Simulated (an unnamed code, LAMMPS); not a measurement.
# Settings and their price: glassy 81GeO2-15Li2O-4Gd2O3 (mol %) (83 atoms)

Density of this cell: 3.94 g/cm³. The cell holds 83 atoms: 22 Ge, 8 Li, 2 Gd and 51 O. Cell: a = 10.546 Å, b = 10.546 Å, c = 10.546 Å, α = 90.0°, β = 90.0°, γ = 90.0°. 83 atoms (22 Ge, 8 Li, 2 Gd, 51 O) placed at random at 3.86 g/cm³, melted at 4000 K for 10 ps at fixed volume with the Morse and Coulomb pair potential with partial charges (Pedone, Malavasi, Menziani, Cormack and Segre, J. Phys. Chem. B 110, 11780 (2006)). Quenched from 4000 K to 300 K at 10 K/ps and fixed volume, held 10 ps at zero pressure.

Geometry: as built.

Reference run: Kohn-Sham DFT, PBE, PAW (set soft_2), plane waves (unnamed code), cutoff 420 eV, Γ point, gaussian smearing of 0.025 eV, spin polarised, started with 1 moments up and 1 down in a pattern of our own, ending at 0.0 μB in the cell.

```
r.m.s. force component                           : 1.262 eV/Å
pressure                                         : 6.449 GPa
gap (highest filled to lowest empty level) : 1.407 eV
SCF cycles                                       : 29
time                                             : 37 s on 8 threads of Intel Xeon Platinum 8175M at 2.50GHz (Skylake/Cascade Lake), shared host
```

Q: Estimate how much each variant changes the results, and its time and memory.
- k-mesh 2×2×2
- own harder PAW set (930 eV)
- functional LDA

Differences are against the plane-wave reference (Kohn-Sham DFT, PBE, PAW (set soft_2), plane waves), whose r.m.s. force component is 1.26 eV/Å. Energies are set beside the reference only for runs with its functional, potentials and electron count. Times are for 8 threads of Intel Xeon Platinum 8175M at 2.50GHz (Skylake/Cascade Lake), shared host. The reference's time includes grids, which some other runs skip.

| run | Δ force, r.m.s. (meV/Å) | share of r.m.s. force (%) | Δ energy (meV/atom) | Δ pressure (GPa) | Δ gap (eV) | cycles | time | host memory (GiB) | moment (μB) |
| --- | --- | --- | --- | --- | --- | --- | --- | --- | --- |
| reference | - | - | - | - | - | 29 | 37 s | 3.0 | 0.0 |
| k-mesh 2×2×2 | 11.1 | 0.883 | -2.61 | 0.0377 | 0.0138 | 44 | 6.2 min | 12 | 0.0 |
| own harder PAW set (930 eV) | 12.2 | 0.971 | - | -0.252 | 0.0062 | 21 | 89 s | 11 | 0.0 |
| functional LDA | 200 | 15.9 | - | -8.02 | -0.0908 | 27 | 30 s | 2.8 | 0.0 |

Among the changes of functional, dispersion, potentials or spin set against this reference, functional LDA moves the forces most, by 200 meV/Å r.m.s. (16 %). The setting k-mesh 2×2×2 changes forces by 11 meV/Å r.m.s. The run was spin polarised, started with 1 moments up and 1 down in a pattern of our own, ending at 0.0 μB in the cell; that starting order needn't be the real material's, and it bears on forces, charges and levels. Without a Hubbard term or exact exchange, open shells on Gd are likely too delocalised.

[Logs are printed without paths, hosts, clocks, repeated set-up lines and the standing remarks that a program may print on its own settings, such as how far it seeks lower states.]

[Hosts, paths, dates, database ids (printed as entryN), source tags and the programs' standing remarks are cut or masked in the printed files.]
